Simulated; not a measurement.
## ZnH2S2 (model structure): convergence and level of theory in optics

How far do the settings move the optical read-outs of ZnH2S2 (model structure)? The structure is a model built here, which may or may not match a known phase.

Method: DFT, PBE, plane-wave PAW, default files, scalar-relativistic, independent-particle optical response without local fields.

## (1) Starting point

The cell holds 5 atoms: 1 Zn, 2 S and 2 H. Its edges and angles: a = 3.942 Å, b = 3.942 Å, c = 33.445 Å, α = 90.0°, β = 90.0°, γ = 62.1°. All O replaced by S in a single layer of ZnH2O2. Vacuum lies along c. The height across the vacuum is the one that the program set for its solve, not the one typed.

## (2) Relaxation

Spectra hang on bond lengths, so the cell is first brought to its minimum.

This step: DFT, PBE, plane-wave PAW, default files, scalar-relativistic, relaxation.

File input.yaml:

```yaml
crystal:
  lattice:
    - [3.94244933, 0.0, 0.0]
    - [1.84706976, 3.48299298, 0.0]
    - [0.0, 0.0, 19.94594595]
  atoms:
    - { symbol: Zn, position: [0.0, 0.0, 0.5] }
    - { symbol: S, position: [0.35862698, 0.25933298, 0.43365282] }
    - { symbol: S, position: [0.74066702, 0.64137302, 0.56634718] }
    - { symbol: H, position: [0.46454959, 0.12078159, 0.37910964] }
    - { symbol: H, position: [0.87921841, 0.53545041, 0.62089036] }
  periodic: [true, true, false]
kpoints:
  mp_grid: { grid: [8, 8, 1] }
scf:
  occupations: { method: fermi_dirac, width: 0.05 }
hamiltonian:
  xc: pbe
  pseudopotentials: { kind: paw }
output:
  forces: true
  stress: true
relax:
  f_tol: 0.02
  max_steps: 50
  cell: {}
```

Launch:

```bash
$ dft run input.yaml --threads 4 --pin off --max-ram 8192MiB --backend cpu --events-out ev --progress --plain --runs-dir out
```

Numbers of over 12 decimals in the logs are rounded to 6 here.

Log:

```text
[...]
cell:  # Å, volume = 495.6391 Å³
    - [3.741855, -0.905124, 0]
    - [0.953449, 3.729834, 0]
    - [0, 0, 33.445090]
  atoms:
    - { symbol: Zn, position: [-0.160703, 0.160703, 0.298189] }
    - { symbol: S, position: [0.337877, 0.201286, 0.257321] }
    - { symbol: S, position: [0.798714, 0.662123, 0.339058] }
    - { symbol: H, position: [0.342868, -0.124306, 0.241690] }
    - { symbol: H, position: [1.124306, 0.657132, 0.354689] }
[key lines of the parts left out:]
SCF converged after 8 iterations
Free energy (F): -5156.920598 eV
Fermi energy:    -4.381222 eV
P = ½ c Tr σ = 0.0016 N/m
```

Wall time 46 s (4 threads of Intel Xeon 6975P-C (Granite Rapids), shared host); peak memory 0.78 GiB; 2.8 min of CPU time.

With the open boundary the program solves in a cell lengthened to 33.4 Å along the normal; volumes below are of that cell.

The steps of the relaxation:

```
step  energy less that of the first step (eV)  largest force component (eV/Å)  volume (Å³)
   1                                   0.0000                          5.6749       459.25
   2                                  -0.7383                          1.6075       457.59
   3                                  -0.8268                          0.6675       454.79
   4                                  -0.9460                          0.4051       452.77
   5                                  -1.0555                          0.3325       453.32
   6                                  -1.1444                          0.8331       454.23
   7                                  -1.2889                          0.4566       462.10
   8                                  -1.3967                          0.1882       468.83
   9                                  -1.4483                          0.1178       471.54
  10                                  -1.4870                          0.2917       474.82
  11                                  -1.4970                          0.0678       481.92
  12                                  -1.4587                          0.6118       473.48
  13                                  -1.4980                          0.0399       479.52
  14                                  -1.4991                          0.0104       479.80
 15*                                  -1.5334                          0.0126       479.80
  16                                  -1.5488                          0.0303       485.53
  17                                  -1.5588                          0.1033       493.07
  18                                  -1.5598                          0.0284       495.79
  19                                  -1.5600                          0.0180       495.64
 20*                                  -1.5626                          0.0183       495.64
```

Relaxation steps marked * repeat the geometry before them on a plane-wave basis chosen anew for their cell, so energy and pressure can jump there. Relaxation step 12 was tried and not accepted.

The run keeps the 2 symmetry operations that it works with, so distortions that break them were not tested.

```csv
cell as run,before,after,change
a (Å),3.942,3.850,-2.4 %
b (Å),3.942,3.850,-2.4 %
γ (°),62.06,89.26,+43.8 %
```

The atoms that moved most (Å, along periodic axes as changes of fractional coordinates times the final cell, across vacuum about the mean position):

```csv
atom,dx,dy,dz,length
H5,1.033,0.232,-0.522,1.180
H4,-0.689,-0.804,0.522,1.180
Zn1,-0.448,0.745,0.000,0.869
S2,-0.133,-0.198,-0.044,0.242
S3,0.237,0.025,0.044,0.242
```

The relaxed structure:

```xyz
5
Lattice="3.7419 -0.9051 0.0000 0.9534 3.7298 0.0000 0.0000 0.0000 33.4451" Properties=species:S:1:pos:R:3
Zn   -0.4481    0.7449    9.9730
S     1.4562    0.4449    8.6061
S     3.6200    1.7467   11.3398
H     1.1644   -0.7740    8.0834
H     4.8335    1.4334   11.8626
```

The relaxation ends with a largest force component of 0.018 eV/Å.

## (3) Spectrum

With the density converged, the vertical transitions are summed over the zone.

This step: DFT, PBE, plane-wave PAW, default files, scalar-relativistic, independent-particle optical response without local fields.

File input.yaml:

```yaml
crystal:
  lattice:
    - [3.741854719, -0.9051240989, 0.0]
    - [0.9534493689, 3.7298338668, 0.0]
    - [0.0, 0.0, 18.78]
  atoms:
    - { symbol: Zn, position: [-0.1607028097, 0.1607028097, 0.5] }
    - { symbol: S, position: [0.3378773994, 0.2012861761, 0.427217168] }
    - { symbol: S, position: [0.7987138239, 0.6621226006, 0.572782832] }
    - { symbol: H, position: [0.3428675981, -0.1243059882, 0.399381214] }
    - { symbol: H, position: [1.1243059882, 0.6571324019, 0.600618786] }
kpoints:
  mp_grid: { grid: [7, 7, 1] }
scf:
  occupations: { method: fixed }
hamiltonian:
  xc: pbe
  pseudopotentials: { kind: paw }
output:
  optics:
    e_range: [0, 10]
    de: 0.05
    sigma: 0.1
    nscf_kmesh: { grid: [10, 10, 1] }
    bands: { spectra_wanted_up_to: 10 }
```

Log:

```text
[...]
Crystal: 5 atoms, lattice volume = 278.310 Å³
Basis set: ecut = 420 eV, 5479 PW (Γ)
Bands: 18, of which v1, the nominal top of the filled ones, is band 13 counted from 1 (12 counted from 0)
[...]
k-points: 16 of 49 (time reversal used)
[...]
SCF 1 converged in 10 iterations: F = -5156.920467 eV  dr2 = 1.60e-12
[...]
SCF converged after 10 iterations
Free energy (F): -5156.920467 eV
[...]
Fermi energy:    -3.706060 eV
[...]
(head of the table of spectra)
# eps_inf(xx yy zz) = 2.083051 2.077671 1.917584
# eps_inf_bands = all
# eps_inf_summed_bands(xx yy zz) = 2.054600 2.049229 1.885547
# eps_inf_completed(xx yy zz) = 2.083051 2.077671 1.917584
# k_sum = mesh_cells
# eps2_relative_error = 0.0019
# eps_inf_relative_error = 0.0048
# f_sum_n_eff(xx yy zz) = 13.549441 13.552692 13.166175 of n_electrons = 26.000000
# f_sum_n_eff_momentum_only(xx yy zz) = 15.777567 15.784229 15.278790
# n_bands = 38
# n_bands_set_by = photon_energy
# valid_up_to_ev = 13.915106
# evaluated_top_ev = 29.250000
# all_electron_strengths = true
# band_completion = completed
# lanczos_steps = 10
# wanted_up_to_ev = 10.000000
# change_inside_cells = 0.0010 (estimated)
```

It took 12 s on 4 threads; peak memory 0.93 GiB.

Numbers from this step:

```
static polarisability along x                         : 1.619 Å
onset (0.5 % absorbance, or the direct gap if higher) : 3.773 eV
strongest absorbance peak                             : 7.802 eV
peak absorbance                                       : 13.87 %
least direct gap on the mesh                          : 3.755 eV
bands summed                                          : 38
spectra valid up to                                   : 13.92 eV
program's estimate of the k-sum error in Im epsilon   : 0.19 %
electrons in the f-sum                                : 13.55
```

The absorbance of the free sheet has structure finer than the step of the table below, so its rows give means over 0.25 eV, whole bins alone (the curve runs from 0 to 10 eV). Peaks (eV: height): E ∥ x 4.850: 10.7, 6.250: 11.7, 6.600: 11.5, 7.800: 13.9; E ∥ y 4.850: 11.2, 6.600: 13.7, 7.800: 12.7.

Absorbance of the free sheet against photon energy; means over each step:

```
photon energy (eV)  E ∥ x (%)  E ∥ y (%)
              3.25          0          0
              3.50    0.00514    0.00188
              3.75      0.400      0.152
              4.00      0.879      0.700
              4.25       1.82       2.11
              4.50       3.23       3.09
              4.75       7.86       7.96
              5.00       9.22       9.04
              5.25       8.17       7.67
              5.50       7.37       6.75
              5.75       8.06       7.64
              6.00       9.11       10.0
              6.25       11.0       10.9
              6.50       10.4       11.7
              6.75       10.8       12.0
              7.00       9.96       9.24
              7.25       9.98       9.00
              7.50       9.25       9.23
              7.75       13.0       11.7
              8.00       13.3       12.0
              8.25       12.0       11.7
              8.50       10.8       11.7
              8.75       9.46       9.84
              9.00       8.39       8.75
              9.25       8.94       9.64
              9.50       10.0       10.2
              9.75       9.50      10.00
```

## (4) Line width, 0.3 eV

Only the lines' width or shape changes, not the transitions.

Edit input.yaml of step 3 so:

```diff
@@ -22,3 +22,3 @@
     de: 0.05
-    sigma: 0.1
+    sigma: 0.3
     nscf_kmesh: { grid: [10, 10, 1] }
```

Log:

```text
[...]
Crystal: 5 atoms, lattice volume = 278.310 Å³
Basis set: ecut = 420 eV, 5479 PW (Γ)
Bands: 18, of which v1, the nominal top of the filled ones, is band 13 counted from 1 (12 counted from 0)
[...]
k-points: 16 of 49 (time reversal used)
[...]
SCF 1 converged in 10 iterations: F = -5156.920467 eV  dr2 = 1.60e-12
[...]
SCF converged after 10 iterations
Free energy (F): -5156.920467 eV
[...]
Fermi energy:    -3.706060 eV
[...]
(head of the table of spectra)
# eps_inf(xx yy zz) = 2.084161 2.078765 1.918257
# eps_inf_bands = all
# eps_inf_summed_bands(xx yy zz) = 2.057809 2.052413 1.889306
# eps_inf_completed(xx yy zz) = 2.084161 2.078765 1.918257
# k_sum = mesh_cells
# eps2_relative_error = 0.0004
# eps_inf_relative_error = 0.0049
# f_sum_n_eff(xx yy zz) = 13.691281 13.693250 13.362992 of n_electrons = 26.000000
# f_sum_n_eff_momentum_only(xx yy zz) = 15.971562 15.976504 15.551069
# n_bands = 40
# n_bands_set_by = photon_energy
# valid_up_to_ev = 13.831427
# evaluated_top_ev = 30.500000
# all_electron_strengths = true
# band_completion = completed
# lanczos_steps = 9
# wanted_up_to_ev = 10.000000
# change_inside_cells = 0.0007 (estimated)
```

Run time: 12 s. Hardware: 4 threads; peak memory 0.91 GiB; 47 s of CPU time.

This step gave:

- static polarisability along x: 1.620 Å
- onset (0.5 % absorbance, or the direct gap if higher): 3.795 eV
- strongest absorbance peak: 7.962 eV
- peak absorbance: 12.90 %
- bands summed: 40
- spectra valid up to: 13.83 eV
- program's estimate of the k-sum error in Im epsilon: 0.04 %
- electrons in the f-sum: 13.69

The absorbance of the free sheet, E ∥ x has structure finer than the step of the table below, so its rows give means over 0.25 eV, whole bins alone (the curve runs from 0 to 10 eV). Peaks (eV: height): base run 4.850: 10.7, 6.250: 11.7, 6.600: 11.5, 7.800: 13.9; line width, 0.3 eV 7.950: 12.9.

The runs together, line E ∥ x. Table of absorbance of the free sheet, E ∥ x by photon energy; means over each step:

| photon energy (eV) | base run (%) | line width, 0.3 eV (%) |
| --- | --- | --- |
| 3.00 | 0 | 2.8e-4 |
| 3.25 | 0 | 0.00944 |
| 3.50 | 0.00514 | 0.101 |
| 3.75 | 0.400 | 0.424 |
| 4.00 | 0.879 | 1.00 |
| 4.25 | 1.82 | 2.00 |
| 4.50 | 3.23 | 3.99 |
| 4.75 | 7.86 | 6.99 |
| 5.00 | 9.22 | 8.57 |
| 5.25 | 8.17 | 8.22 |
| 5.50 | 7.37 | 7.82 |
| 5.75 | 8.06 | 8.22 |
| 6.00 | 9.11 | 9.29 |
| 6.25 | 11.0 | 10.3 |
| 6.50 | 10.4 | 10.6 |
| 6.75 | 10.8 | 10.5 |
| 7.00 | 9.96 | 10.1 |
| 7.25 | 9.98 | 9.86 |
| 7.50 | 9.25 | 10.4 |
| 7.75 | 13.0 | 12.1 |
| 8.00 | 13.3 | 12.8 |
| 8.25 | 12.0 | 12.0 |
| 8.50 | 10.8 | 10.8 |
| 8.75 | 9.46 | 9.62 |
| 9.00 | 8.39 | 8.88 |
| 9.25 | 8.94 | 9.10 |
| 9.50 | 10.0 | 9.65 |
| 9.75 | 9.50 | 10.2 |

The static polarisability stays at 1.62 Å, the least direct gap stays at 3.75 eV, the onset goes from 3.77 to 3.80 eV and the strongest peak goes from 7.80 to 7.96 eV, at about the same cost.

## (5) Uniaxial strain, x +4.0 %

Deforming the cell changes overlaps and with them gaps and oscillator strengths.

Edit input.yaml of step 4 so:

```diff
@@ -2,4 +2,4 @@
   lattice:
-    - [3.741854719, -0.9051240989, 0.0]
-    - [0.9534493689, 3.7298338668, 0.0]
+    - [3.8915289078, -0.9051240989, 0.0]
+    - [0.9915873436, 3.7298338668, 0.0]
     - [0.0, 0.0, 18.78]
@@ -22,3 +22,3 @@
     de: 0.05
-    sigma: 0.3
+    sigma: 0.1
     nscf_kmesh: { grid: [10, 10, 1] }
```

Log:

```text
[...]
Crystal: 5 atoms, lattice volume = 289.442 Å³
Basis set: ecut = 420 eV, 5701 PW (Γ)
Bands: 18, of which v1, the nominal top of the filled ones, is band 13 counted from 1 (12 counted from 0)
[...]
k-points: 25 of 49 (time reversal used)
[...]
SCF 1 converged in 10 iterations: F = -5156.870129 eV  dr2 = 8.98e-12
[...]
SCF converged after 10 iterations
Free energy (F): -5156.870129 eV
[...]
Fermi energy:    -3.830050 eV
[...]
(head of the table of spectra)
# eps_inf(xx yy zz) = 2.102384 2.051211 1.904014
# eps_inf_bands = all
# eps_inf_summed_bands(xx yy zz) = 2.073621 2.022732 1.871443
# eps_inf_completed(xx yy zz) = 2.102384 2.051211 1.904014
# k_sum = mesh_cells
# eps2_relative_error = 0.0013
# eps_inf_relative_error = 0.0049
# f_sum_n_eff(xx yy zz) = 13.454420 13.488532 13.047428 of n_electrons = 26.000000
# f_sum_n_eff_momentum_only(xx yy zz) = 15.660985 15.689922 15.125061
# n_bands = 38
# n_bands_set_by = photon_energy
# valid_up_to_ev = 13.692323
# evaluated_top_ev = 28.750000
# all_electron_strengths = true
# band_completion = completed
# lanczos_steps = 10
# wanted_up_to_ev = 10.000000
# change_inside_cells = 0.0010 (estimated)
```

The job ended after 21 s (4 threads; peak memory 1.2 GiB; 79 s of CPU time).

Numbers from this step:

* static polarisability along x: 1.647 Å
* onset (0.5 % absorbance, or the direct gap if higher): 3.649 eV
* strongest absorbance peak: 7.745 eV
* peak absorbance: 15.25 %
* least direct gap on the mesh: 3.568 eV
* bands summed: 38
* spectra valid up to: 13.69 eV
* program's estimate of the k-sum error in Im epsilon: 0.13 %
* electrons in the f-sum: 13.45

The atoms keep their fractional positions in the strained cell; they aren't relaxed.

The absorbance of the free sheet, E ∥ x has structure finer than the step of the table below, so its rows give means over 0.25 eV, whole bins alone (the curve runs from 0 to 10 eV). Peaks (eV: height): base run 4.850: 10.7, 6.250: 11.7, 6.600: 11.5, 7.800: 13.9; uniaxial strain, x +4.0 % 4.700: 11.4, 6.100: 11.3, 6.800: 11.0, 7.750: 15.2.

The runs together, line E ∥ x. The absorbance of the free sheet, E ∥ x by photon energy; means over each step:

| photon energy (eV) | base run (%) | uniaxial strain, x +4.0 % (%) |
| --- | --- | --- |
| 3.25 | 0 | 3.5e-4 |
| 3.50 | 0.00514 | 0.158 |
| 3.75 | 0.400 | 0.556 |
| 4.00 | 0.879 | 1.32 |
| 4.25 | 1.82 | 3.17 |
| 4.50 | 3.23 | 6.46 |
| 4.75 | 7.86 | 10.4 |
| 5.00 | 9.22 | 8.55 |
| 5.25 | 8.17 | 7.40 |
| 5.50 | 7.37 | 7.37 |
| 5.75 | 8.06 | 8.14 |
| 6.00 | 9.11 | 10.2 |
| 6.25 | 11.0 | 8.99 |
| 6.50 | 10.4 | 8.49 |
| 6.75 | 10.8 | 10.2 |
| 7.00 | 9.96 | 8.94 |
| 7.25 | 9.98 | 8.55 |
| 7.50 | 9.25 | 11.2 |
| 7.75 | 13.0 | 14.4 |
| 8.00 | 13.3 | 13.1 |
| 8.25 | 12.0 | 11.5 |
| 8.50 | 10.8 | 8.73 |
| 8.75 | 9.46 | 8.01 |
| 9.00 | 8.39 | 7.53 |
| 9.25 | 8.94 | 8.68 |
| 9.50 | 10.0 | 8.92 |
| 9.75 | 9.50 | 10.2 |

The static polarisability goes from 1.62 to 1.65 Å, the least direct gap goes from 3.75 to 3.57 eV, the onset goes from 3.77 to 3.65 eV and the strongest peak goes from 7.80 to 7.74 eV, at 1.7 times the base run's time.

## (6) A changed input

In this try the input is made faulty on purpose, to show what that does.

Edit input.yaml of step 5 so:

```diff
@@ -2,4 +2,4 @@
   lattice:
-    - [3.8915289078, -0.9051240989, 0.0]
-    - [0.9915873436, 3.7298338668, 0.0]
+    - [3.741854719, -0.9051240989, 0.0]
+    - [0.9534493689, 3.7298338668, 0.0]
     - [0.0, 0.0, 18.78]
@@ -14,3 +14,5 @@
 scf:
-  occupations: { method: fixed }
+  occupations: { method: fermi_dirac, width: 0.3 }
+  n_extra_bands: 0
+  max_iter: 75
 hamiltonian:
```

Log:

```text
Error: inconsistent input (scf.n_extra_bands, scf.occupations.method): n_bands = 13 leaves no empty band above the 13 bands per channel that the deck's 26 electrons occupy, and the occupations search for the Fermi level (a smearing at a finite width, or tetrahedra): a level found among occupied bands alone can fill a metal as an insulator; raise scf.n_extra_bands until at least 14 bands are solved (omitted, it auto-derives to 22) (see scf.n_extra_bands in the input reference)
```

Wall time 0.04 s (4 threads); peak memory 0.095 GiB.

The run ended with an error.

The program's message: “Error: inconsistent input (scf.n_extra_bands, scf.occupations.method): n_bands = 13 leaves no empty band above the 13 bands per channel that the deck's 26 electrons occupy, and the occupations search …”

The change that led to it: scf.n_extra_bands = 0 and scf.occupations = {"method": "fermi_dirac", "width": 0.3}.

The cure is to go back to the base run's input.

[end of part 1 of 2]

[Logs are printed without paths, hosts, clocks, repeated set-up lines and the standing remarks that a program may print on its own settings, such as how far it seeks lower states.]

[Hosts, paths, dates, database ids (printed as entryN), source tags and the programs' standing remarks are cut or masked in the printed files.]
